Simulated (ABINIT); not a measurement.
# A GW chain in ABINIT: BaO (Fm-3m), part 2 of 3

How does a plane-wave GW calculation on BaO (Fm-3m) run from the first input to the gap?

ABINIT 10.8.3; PBE and many-body steps on it, plane waves. Known limits of the many-body steps: not at the basis limit; no spin-orbit coupling; coarse k mesh.

So far. Step 2 (Ground state): The gap is direct, at (0.500, 0.500, 0.000).

The database entry behind the starting cell differs from later determinations by our own check (about 0.7 % short), so it need not match the best structure at ambient conditions.

### 3. Bands along the symmetry lines

Level of this step: DFT, PBE, plane waves, norm-conserving pseudopotentials (ABINIT).

The cheap functional maps the bands first; the places of the edges decide which points the dearer methods must see.

Input file run.abi:

```
acell 3*1.0 Angstrom
rprim 
  -0.000000000000 2.750000000000 2.750000000000
  2.750000000000 -0.000000000000 2.750000000000
  2.750000000000 2.750000000000 -0.000000000000
ntypat 2
znucl 56 8
natom 2
typat 1 2
xred 
  0.000000000000 0.000000000000 0.000000000000
  0.500000000000 0.500000000000 0.500000000000
pp_dirpath "pseudos"
pseudos "Ba.upf, O.upf"
ecut 36
iscf -2
irdden 1
kptopt 0
nkpt 50
kpt 
  0.00000000 0.00000000 0.00000000
  0.06250000 0.00000000 0.06250000
  0.12500000 0.00000000 0.12500000
  0.18750000 0.00000000 0.18750000
  0.25000000 0.00000000 0.25000000
  0.31250000 0.00000000 0.31250000
  0.37500000 0.00000000 0.37500000
  0.43750000 0.00000000 0.43750000
  0.50000000 0.00000000 0.50000000
  0.51562500 0.03125000 0.51562500
  0.53125000 0.06250000 0.53125000
  0.54687500 0.09375000 0.54687500
  0.56250000 0.12500000 0.56250000
  0.57812500 0.15625000 0.57812500
  0.59375000 0.18750000 0.59375000
  0.60937500 0.21875000 0.60937500
  0.62500000 0.25000000 0.62500000
  0.37500000 0.37500000 0.75000000
  0.32812500 0.32812500 0.65625000
  0.28125000 0.28125000 0.56250000
  0.23437500 0.23437500 0.46875000
  0.18750000 0.18750000 0.37500000
  0.14062500 0.14062500 0.28125000
  0.09375000 0.09375000 0.18750000
  0.04687500 0.04687500 0.09375000
  0.00000000 0.00000000 0.00000000
  0.06250000 0.06250000 0.06250000
  0.12500000 0.12500000 0.12500000
  0.18750000 0.18750000 0.18750000
  0.25000000 0.25000000 0.25000000
  0.31250000 0.31250000 0.31250000
  0.37500000 0.37500000 0.37500000
  0.43750000 0.43750000 0.43750000
  0.50000000 0.50000000 0.50000000
  0.50000000 0.46875000 0.53125000
  0.50000000 0.43750000 0.56250000
  0.50000000 0.40625000 0.59375000
  0.50000000 0.37500000 0.62500000
  0.50000000 0.34375000 0.65625000
  0.50000000 0.31250000 0.68750000
  0.50000000 0.28125000 0.71875000
  0.50000000 0.25000000 0.75000000
  0.50000000 0.21875000 0.71875000
  0.50000000 0.18750000 0.68750000
  0.50000000 0.15625000 0.65625000
  0.50000000 0.12500000 0.62500000
  0.50000000 0.09375000 0.59375000
  0.50000000 0.06250000 0.56250000
  0.50000000 0.03125000 0.53125000
  0.50000000 0.00000000 0.50000000
istwfk *1
nband 15
nbdbuf 2
tolwfr 1e-08
nstep 40
prtwf 0
prtvol 0
indata_prefix "in"
outdata_prefix "out"
tmpdata_prefix "tmp"
```

Started as:

```bash
$ OMP_NUM_THREADS=1 mpirun -n 8 abinit run.abi > log
```

Numbers of over 12 decimals in the logs are rounded to 6 here.

The log of the run:

```text
.Version 10.8.3 of ABINIT. v10.8.2 released Aug 2026.

 Symmetries : space group Fm -3 m (#225); Bravais cF (face-center cubic)
[... echo of the input left out ...]
== DATASET  1 ==================================================================
-   mpi_nproc: 8, omp_nthreads: 1 (-1 if OMP is not activated)

--- !DatasetInfo
iteration_state: {dtset: 1, }
dimensions: {natom: 2, nkpt: 50, mband: 15, nsppol: 1, nspinor: 1, nspden: 1, mpw: 2922, }
cutoff_energies: {ecut:  36.0, pawecutdg:  -1.0, }
electrons: {nelect:   1.60000000E+01, charge:   0.00000000E+00, occopt:   1.00000000E+00, tsmear:   1.00000000E-02, }

 Real(R)+Recip(G) space primitive vectors, cartesian coordinates (Bohr,Bohr^-1):
 R(1)=  0.0000000  5.1967468  5.1967468  G(1)= -0.0962140  0.0962140  0.0962140
 R(2)=  5.1967468  0.0000000  5.1967468  G(2)=  0.0962140 -0.0962140  0.0962140
 R(3)=  5.1967468  5.1967468  0.0000000  G(3)=  0.0962140  0.0962140 -0.0962140
 Unit cell volume ucvol=  2.8068854E+02 bohr^3
 Angles (23,13,12)=  6.00000000E+01  6.00000000E+01  6.00000000E+01 degrees

 getcut: wavevector=  0.0000  0.0000  0.0000  ngfft=  40  40  40
         ecut(hartree)=     36.000   => boxcut(ratio)=   2.01510

--- Pseudopotential description ------------------------------------------------
- Ba Generated using ONCVPSP code by D. R. Hamann
- 56.00000  10.00000  171031                  znucl, zion, pspdat
12 -101130 2 -1 1958                          pspcod,pspxc,lmax,lloc,mmax
     nproj     2     2     2
  pspatm : epsatm=   26.75150155
         --- l  ekb(1:nproj) -->
             0    6.667868    0.674319
             1    5.008801    0.408242
             2    2.532546    0.415477
 pspatm: atomic psp has been read  and splines computed

- O Generated using ONCVPSP code by D. R. Hamann
-  8.00000   6.00000  171031                  znucl, zion, pspdat
12 -101130 2 -1 936                           pspcod,pspxc,lmax,lloc,mmax
     nproj     2     2     1
  pspatm : epsatm=    6.19545534
         --- l  ekb(1:nproj) -->
[...]
2   -1.331955
 pspatm: atomic psp has been read  and splines computed

--------------------------------------------------------------------------------

================================================================================
 prteigrs : about to open file out_EIG
 Non-SCF case, kpt    1 (  0.00000  0.00000  0.00000), residuals and eigenvalues=
  3.12E-09  7.39E-09  1.46E-09  2.67E-09  2.17E-09  3.38E-09  4.21E-09  9.98E-09
  1.07E-09  4.78E-09  3.44E-09  7.26E-09  2.80E-09  2.11E-09  1.78E-09
 -7.3980E-01 -3.4032E-01 -1.6861E-01 -1.6861E-01 -1.6861E-01  1.9608E-01
  1.9608E-01  1.9608E-01  3.4664E-01  3.8498E-01  3.8498E-01  3.8498E-01
[...]
Non-SCF case, kpt    2 (  0.06250  0.00000  0.06250), residuals and eigenvalues=
  2.95E-09  1.83E-09  4.91E-09  2.98E-09  8.27E-09  3.44E-09  1.90E-09  1.87E-09
[...]
2.94E-09  5.54E-09  4.59E-09  3.88E-09  1.44E-09  1.26E-09  1.38E-09  2.90E-09
  5.30E-09  6.84E-09  8.82E-09  6.75E-09  1.56E-09  3.31E-09  3.21E-09
[...]
Non-SCF case, kpt   49 (  0.50000  0.03125  0.53125), residuals and eigenvalues=
[...]
Non-SCF case, kpt   50 (  0.50000  0.00000  0.50000), residuals and eigenvalues=
[...]
-7.2681E-01 -3.4765E-01 -2.2606E-01 -1.9131E-01 -1.9131E-01  2.0437E-01
  2.0437E-01  2.1221E-01  2.8345E-01  4.3583E-01  5.4353E-01  5.5809E-01
[...]
--- !ResultsGS
iteration_state: {dtset: 1, }
comment   : Summary of ground state results
lattice_vectors:
- [ -0.0000000,   5.1967468,   5.1967468, ]
- [  5.1967468,  -0.0000000,   5.1967468, ]
- [  5.1967468,   5.1967468,  -0.0000000, ]
lattice_lengths: [   7.34931,    7.34931,    7.34931, ]
lattice_angles: [ 60.000,  60.000,  60.000, ] # degrees, (23, 13, 12)
lattice_volume:   2.8068854E+02
convergence: {deltae:  0.000E+00, res2:  0.000E+00, residm:  9.981E-09, diffor:  0.000E+00, }
etotal    :  -4.47291027E+01
entropy   :   0.00000000E+00
fermie    :   2.12211073E-01
cartesian_stress_tensor: null
pressure_GPa: null
xred      :
- [  0.0000E+00,   0.0000E+00,   0.0000E+00, Ba]
- [  5.0000E-01,   5.0000E-01,   5.0000E-01,  O]
cartesian_forces: null
force_length_stats: {min: null, max: null, mean: null, }

 Integrated electronic density in atomic spheres:
 ------------------------------------------------
 Atom  Sphere_radius  Integrated_density
[...]
================================================================================

 ----iterations are completed or convergence reached----

 Mean square residual over all n,k,spin=   44.199E-10; max=  99.812E-10
 reduced coordinates (array xred) for    2 atoms
       0.000000000000      0.000000000000      0.000000000000
       0.500000000000      0.500000000000      0.500000000000

 cartesian coordinates (angstrom) at end:
    1      0.000000     0.000000     0.000000
    2      2.750000     2.750000     2.750000
 length scales=  1.889726125908  1.889726125908  1.889726125908 bohr
              =  1.000000000000  1.000000000000  1.000000000000 angstroms
 prteigrs : about to open file out_EIG
 Eigenvalues (hartree) for nkpt=  50  k points:
 kpt#   1, nband= 15, wtk=  1.00000, kpt=  0.0000  0.0000  0.0000 (reduced coord)
[...]
kpt#   2, nband= 15, wtk=  1.00000, kpt=  0.0625  0.0000  0.0625 (reduced coord)
[...]
kpt#   3, nband= 15, wtk=  1.00000, kpt=  0.1250  0.0000  0.1250 (reduced coord)
[...]
kpt#  49, nband= 15, wtk=  1.00000, kpt=  0.5000  0.0313  0.5313 (reduced coord)
  -0.72680   -0.34797   -0.22577   -0.19169   -0.19055    0.20248    0.20414    0.21202
   0.28536    0.43743    0.54227    0.54454    0.57541    0.59019    0.70604
 kpt#  50, nband= 15, wtk=  1.00000, kpt=  0.5000  0.0000  0.5000 (reduced coord)
  -0.72681   -0.34765   -0.22606   -0.19131   -0.19131    0.20437    0.20437    0.21221
   0.28345    0.43583    0.54353    0.55809    0.57537    0.57537    0.71422

== END DATASET(S) ==============================================================
================================================================================

 -outvars: echo values of variables after computation  --------
            nband          15
             nkpt          50
          spgroup         225
 [... the other variables as echoed above ...]

 Calculation completed.
```

It took 4.1 s on 8 MPI ranks of Intel Xeon 6975P-C (Granite Rapids), shared host; peak memory 0.57 GiB; 31 s of CPU time.

Numbers from this step:

```yaml
gap: 1.939 eV
k_of_the_valence_top: 0.5, 0, 0.5
k_of_the_conduction_bottom: 0.5, 0, 0.5
least_direct_gap: 1.939 eV
```

The gap is 1.939 eV, as in the run before at this level.

The electronic bands at the labelled points (eV, zero at the top of the highest filled band; v1 is the highest filled band, c1 the lowest empty one):

```csv
point,v4,v3,v2,v1,c1,c2,c3,c4
Γ,-10.36,-0.44,-0.44,-0.44,3.66,4.70,4.70,4.70
halfway,-10.65,-1.42,-0.41,-0.41,2.95,5.34,6.95,6.95
X,-10.98,-0.21,-0.21,0.00,1.94,6.08,9.02,9.41
halfway,-10.93,-0.46,-0.39,-0.04,2.34,6.41,7.98,9.22
U,-10.81,-0.99,-0.81,-0.16,3.39,6.59,7.12,8.67
jump to K,-10.81,-0.99,-0.81,-0.16,3.39,6.59,7.12,8.67
halfway,-10.40,-1.62,-1.36,-0.49,4.32,5.71,5.83,6.90
Γ,-10.36,-0.44,-0.44,-0.44,3.66,4.70,4.70,4.70
halfway,-10.43,-1.38,-1.06,-1.06,4.45,5.78,5.78,5.91
L,-10.49,-2.06,-1.57,-1.57,4.96,7.24,7.24,8.19
halfway,-10.47,-1.61,-0.98,-0.92,4.86,5.46,7.93,7.99
W,-10.43,-1.42,-0.22,-0.22,4.60,4.60,6.96,9.90
halfway,-10.71,-0.85,-0.27,-0.08,2.71,6.58,7.07,9.42
X,-10.98,-0.21,-0.21,0.00,1.94,6.08,9.02,9.41
```

The electronic bands as a text plot (rows in eV, shown from -8.0 to 7.0 only):

```
    6.7 |+    ++       ++++   +++     ++     +++  +++     +++++
    6.1 |    +  +++++++       +++++         +++      +      +  ++
    5.5 |  ++ ++           +++  +++++      +          +    +
    4.8 |++  +              ++++   +++++++++ ++++++++++++++
    4.2 | +++              +    ++++++   ++++              +
    3.6 |++  +            +           +++                   +
    3.0 |     ++         +                                   +
    2.3 |       +++   +++                                     ++
    1.7 |          +++                                          +
    1.1 |
    0.4 |
   -0.2 |***********************   *****                *********
   -0.8 | ***   ***     ***     ******  *****         **     **
   -1.4 |    ***           ********         *****************
   -2.1 |                                      ******
   -2.7 |
   -3.3 |
   -3.9 |
   -4.6 |
   -5.2 |
   -5.8 |
   -6.4 |
   -7.1 |
   -7.7 |
         Γ           X  U|K            Γ         L        W     X
```

### 4. Empty states on the mesh, 4×4×4 mesh, 83 bands

The sums over transitions need many empty states on a uniform mesh; this step solves for them.

Input file run.abi:

```
acell 3*1.0 Angstrom
rprim 
  -0.000000000000 2.750000000000 2.750000000000
  2.750000000000 -0.000000000000 2.750000000000
  2.750000000000 2.750000000000 -0.000000000000
ntypat 2
znucl 56 8
natom 2
typat 1 2
xred 
  0.000000000000 0.000000000000 0.000000000000
  0.500000000000 0.500000000000 0.500000000000
pp_dirpath "pseudos"
pseudos "Ba.upf, O.upf"
ecut 36
ngkpt 4 4 4
nshiftk 1
shiftk 0 0 0
kptopt 1
chksymbreak 0
irdden 1
istwfk *1
nband 83
prtvol 0
optdriver 6
gwr_task "HDIAGO"
paral_kgb 0
occopt 1
indata_prefix "in"
outdata_prefix "out"
tmpdata_prefix "tmp"
```

The log of the run:

```text
[banner, memory and clock lines left out]
.Version 10.8.3 of ABINIT. v10.8.2 released Aug 2026.

 Symmetries : space group Fm -3 m (#225); Bravais cF (face-center cubic)
[... echo of the input left out ...]
== DATASET  1 ==================================================================
-   mpi_nproc: 8, omp_nthreads: 1 (-1 if OMP is not activated)

--- !DatasetInfo
iteration_state: {dtset: 1, }
dimensions: {natom: 2, nkpt: 8, mband: 83, nsppol: 1, nspinor: 1, nspden: 1, mpw: 2914, }
cutoff_energies: {ecut:  36.0, pawecutdg:  -1.0, }
electrons: {nelect:   1.60000000E+01, charge:   0.00000000E+00, occopt:   1.00000000E+00, tsmear:   1.00000000E-02, }

.Using double precision arithmetic; gwpc =  8

- Reading GS density from: in_DEN

--- Pseudopotential description ------------------------------------------------
- Ba Generated using ONCVPSP code by D. R. Hamann
- 56.00000  10.00000  171031                  znucl, zion, pspdat
12 -101130 2 -1 1958                          pspcod,pspxc,lmax,lloc,mmax
     nproj     2     2     2
  pspatm : epsatm=   26.75150155
         --- l  ekb(1:nproj) -->
             0    6.667868    0.674319
             1    5.008801    0.408242
             2    2.532546    0.415477
 pspatm: atomic psp has been read  and splines computed

- O Generated using ONCVPSP code by D. R. Hamann
-  8.00000   6.00000  171031                  znucl, zion, pspdat
12 -101130 2 -1 936                           pspcod,pspxc,lmax,lloc,mmax
     nproj     2     2     1
  pspatm : epsatm=    6.19545534
         --- l  ekb(1:nproj) -->
             0    6.056735    0.824024
             1   -4.717130   -1.149271
             2   -1.331955
 pspatm: atomic psp has been read  and splines computed

   5.27151310E+02                                ecore*ucvol(ha*bohr**3)

 Total charge density [el/Bohr^3]
)     Maximum=    9.1694E-01  at reduced coord.    0.4500    0.5500    0.5500
)     Minimum=    4.0572E-04  at reduced coord.    0.0000    0.0000    0.0000
   Integrated=    1.6000E+01

 === KS gaps after direct diagonalization ===
 Direct band gap semiconductor
 Fundamental gap:     1.938 (eV)
   VBM:     5.775 (eV) at k: [ 5.0000E-01,  5.0000E-01,  0.0000E+00]
   CBM:     7.713 (eV) at k: [ 5.0000E-01,  5.0000E-01,  0.0000E+00]
 Direct gap:         1.938 (eV) at k: [ 5.0000E-01,  5.0000E-01,  0.0000E+00]

== END DATASET(S) ==============================================================

 -outvars: echo values of variables after computation  --------
           etotal      0.0000000000E+00
            nband          83
             nkpt           8
          spgroup         225
 [... the other variables as echoed above ...]

 Calculation completed.
```

Elapsed: 12 s, on 8 MPI ranks; peak memory 4.1 GiB.

Numbers from this step:

```yaml
gap: 1.938 eV
k_of_the_valence_top: 0.5, 0.5, 0
k_of_the_conduction_bottom: 0.5, 0.5, 0
least_direct_gap: 1.938 eV
k_points_computed: 8
lowest_point_of_the_top_converged_band_above_the_valence_top: 70.1781 eV
```

On this mesh the gap is 1.938 eV.

### 5. Screening, 4×4×4 mesh, 75 bands, screening to 136.1 eV

The RPA dielectric matrix is built and inverted for each q.

This step: RPA screening on PBE, plane waves, norm-conserving pseudopotentials.

Edit run.abi of step 4 so:

```diff
@@ -20,10 +20,11 @@
 chksymbreak 0
-irdden 1
 istwfk *1
-nband 83
-prtvol 0
-optdriver 6
-gwr_task "HDIAGO"
-paral_kgb 0
 occopt 1
+irdwfk 1
+optdriver 3
+nband 75
+ecuteps 5
+inclvkb 2
+awtr 1
+symchi 1
 indata_prefix "in"
```

The log of the run:

```text
.Version 10.8.3 of ABINIT. v10.8.2 released Aug 2026.

 Symmetries : space group Fm -3 m (#225); Bravais cF (face-center cubic)
[... echo of the input left out ...]
== DATASET  1 ==================================================================
-   mpi_nproc: 8, omp_nthreads: 1 (-1 if OMP is not activated)

--- !DatasetInfo
iteration_state: {dtset: 1, }
dimensions: {natom: 2, nkpt: 8, mband: 75, nsppol: 1, nspinor: 1, nspden: 1, mpw: 2914, }
cutoff_energies: {ecut:  36.0, pawecutdg:  -1.0, }
electrons: {nelect:   1.60000000E+01, charge:   0.00000000E+00, occopt:   1.00000000E+00, tsmear:   1.00000000E-02, }

 SCREENING: Calculation of the susceptibility and dielectric matrices

 Based on a program developped by R.W. Godby, V. Olevano, G. Onida, and L. Reining.
 Incorporated in ABINIT by V. Olevano, G.-M. Rignanese, and M. Torrent.
.Using double precision arithmetic ; gwpc =  8

[... cell and pseudopotentials left out ...]
--------------------------------------------------------------------------------

 ==== K-mesh for the wavefunctions ====
 Number of points in the irreducible wedge :     8
[... list of points left out ...]
 Together with 48 symmetry operations and time-reversal symmetry
 yields    64 points in the full Brillouin Zone.

 ==== Q-mesh for the screening function ====
 Number of points in the irreducible wedge :     8
[... list of points left out ...]
 Together with 48 symmetry operations and time-reversal symmetry
 yields    64 points in the full Brillouin Zone.

 setmesh: FFT mesh size selected  =    27x   27x   27
          total number of points  =        19683

 vcoul_init : cutoff-mode = AUXILIARY_FUNCTION
 q-points for optical limit:   1
     1)      0.000010    0.000020    0.000030

- screening: taking advantage of time-reversal symmetry
- Maximum band index for partially occupied states nbvw = 8
- Remaining bands to be divided among processors   nbcw = 67
- Number of bands treated by each node ~8

 Number of electrons calculated from density =   16.0000; Expected =   16.0000
 average of density, n =  0.057003
 r_s =    1.6119
 omega_plasma =   23.0305 [eV]

 calculating chi0 at frequencies [eV] :
  1    0.000000E+00    0.000000E+00
  2    0.000000E+00    2.303049E+01

--------------------------------------------------------------------------------
  q-point number  1        q = ( 0.000000, 0.000000, 0.000000) [r.l.u.]
--------------------------------------------------------------------------------
[... chi0 elements left out ...]
 For q-point:  0.000010 0.000020 0.000030
  dielectric constant =   4.1731
  dielectric constant without local fields =   4.6504

  Average fulfillment of the sum rule on Im[epsilon] for q-point    1 :     74.55  [%]
[... wings left out ...]
  q-point number  2        q = ( 0.250000, 0.000000, 0.000000) [r.l.u.]
--------------------------------------------------------------------------------
[... chi0 elements left out ...]
  Average fulfillment of the sum rule on Im[epsilon] for q-point    2 :     88.81  [%]

 [... 6 further q-points ...]
```

Elapsed: 5.4 s, on 8 MPI ranks; peak memory 1.1 GiB.

This step gave:

```yaml
eps_infinity_with_local_fields_on_this_mesh_along_the_program_s_q_direction: 4.173
the_same_without_local_fields: 4.650
plasma_frequency: 23.03 eV
plane_waves_in_the_screening_matrix: 169
```

Local fields lower ε∞ by 10 %. On a Γ-centred mesh this coarse the value itself is usually too large, while a short band sum pulls it down.

(Continued in part 3 of 3.)

[Paths, hosts, dates, memory and timing lines, banners, echoed tables and standing remarks are left out of the program output.]

[Logs are printed without paths, hosts, clocks, repeated set-up lines and the standing remarks that a program may print on its own settings, such as how far it seeks lower states.]

[Runs of the session that timed out or met a known fault of the program may be left out.]

[Hosts, paths, dates, database ids (printed as entryN), source tags and the programs' standing remarks are cut or masked in the printed files.]

[G0W0 gaps are taken among the corrected bands and points alone; a level outside them can change the order at an edge.]

[Where the unnamed code stands beside ABINIT at settings called matched, ABINIT's density can come from a denser mesh and the files from another edition; pairs whose starting gaps differed by over 0.03 eV were left out, so agreement reads better than it is.]
